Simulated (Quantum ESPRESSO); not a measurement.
Two runs for the O K edge of atom 2 in CdO (Monteponite, Fm-3m). Run A: Quantum ESPRESSO XSpectra, PBE, excited-electron core hole (neutral cell), 12-atom cell with 5.8 Å between holes, 6×6×6 k points, dipole transitions, Lorentzian half width 0.4 eV. Run B differs in one choice.

Energy from the energy zero of the input (xe0, at the border of filled and empty states); intensity scaled to a mean of 1 over the first 20 eV:

```
E (eV)     A     B
  -2.0  0.08  0.11
  -1.0  0.15  0.23
   0.0  0.53  1.20
   1.0  1.28  2.09
   2.0  2.08  1.42
   3.0  2.05  2.30
   4.0  1.85  1.78
   5.0  1.89  1.52
   6.0  1.96  1.07
   7.0  1.35  0.86
   8.0  0.81  1.33
   9.0  0.75  1.19
  10.0  1.20  0.55
  11.0  0.62  0.41
  12.0  0.43  0.35
  13.0  0.37  0.37
  14.0  0.36  0.32
  15.0  0.33  0.32
  16.0  0.31  0.52
  17.0  0.44  0.61
  18.0  0.57  0.66
  19.0  0.70  0.80
  20.0  0.75  1.70
  21.0  1.48  2.79
  22.0  2.52  2.07
  23.0  2.40  1.28
  24.0  1.46  1.10
  25.0  0.76  0.67
  26.0  1.02  0.40
  27.0  0.52  0.35
  28.0  0.34  0.54
  29.0  0.42  0.84
  30.0  0.77  1.13
  31.0  0.97  0.91
  32.0  1.17  0.96
```

What was changed?
a) the size of the supercell
b) the plane-wave cutoff
c) the broadening
d) the radius of the reconstruction

(a): run B changes the supercell atoms from 12 to 2, and the k mesh follows the cell. Against the first run the r.m.s. difference is 43 %. A shift of -1.2 eV leaves 17 %. The highest intensity below 16 eV goes from 2.7 eV (2.12) to 3.2 eV (2.43). Other settings could leave a like mark; this is the one that was changed.

Measured cost of this study's runs, whether or not they are used above (PBE, CdO, cutoff 50 Ry), all on 4 MPI ranks of Arm Neoverse V2, shared host:

| program | run | atoms | k-mesh | core hole | wall time |
| --- | --- | --- | --- | --- | --- |
| Quantum ESPRESSO's pw.x | SCF | 2 | 10×10×10 | – | 6 s |
| Quantum ESPRESSO's pw.x | SCF | 12 | 5×5×5 | XCH | 2.6 min |
| Quantum ESPRESSO's xspectra.x | absorption spectrum | 12 | 6×6×6 | XCH | 5.4 min |
| Quantum ESPRESSO's pw.x | SCF (altered settings) | 2 | 9×9×9 | XCH | 5.2 s |
| Quantum ESPRESSO's xspectra.x | absorption spectrum (altered settings) | 2 | 11×11×11 | XCH | 32 s |

Each time is that of one step. Some steps read the files of earlier runs, which need not all be listed here.

[Banner, clock and machine lines of the logs are left out without a mark of their own.]

[Logs are printed without paths, hosts, clocks, repeated set-up lines and the standing remarks that a program may print on its own settings, such as how far it seeks lower states.]

[Hosts, paths, dates, database ids (printed as entryN), source tags and the programs' standing remarks are cut or masked in the printed files.]

[Lists of maxima count a maximum above −3 eV only where it reaches 4 % of the highest in the window and stands out from its surroundings by 2 % of it (1.5 % where it reaches 55 %); shoulders and weaker maxima are passed over, and of the rest the first, up to two pre-edge ones and the few strongest are named.]

[This study's Quantum ESPRESSO runs used version 7.5.]
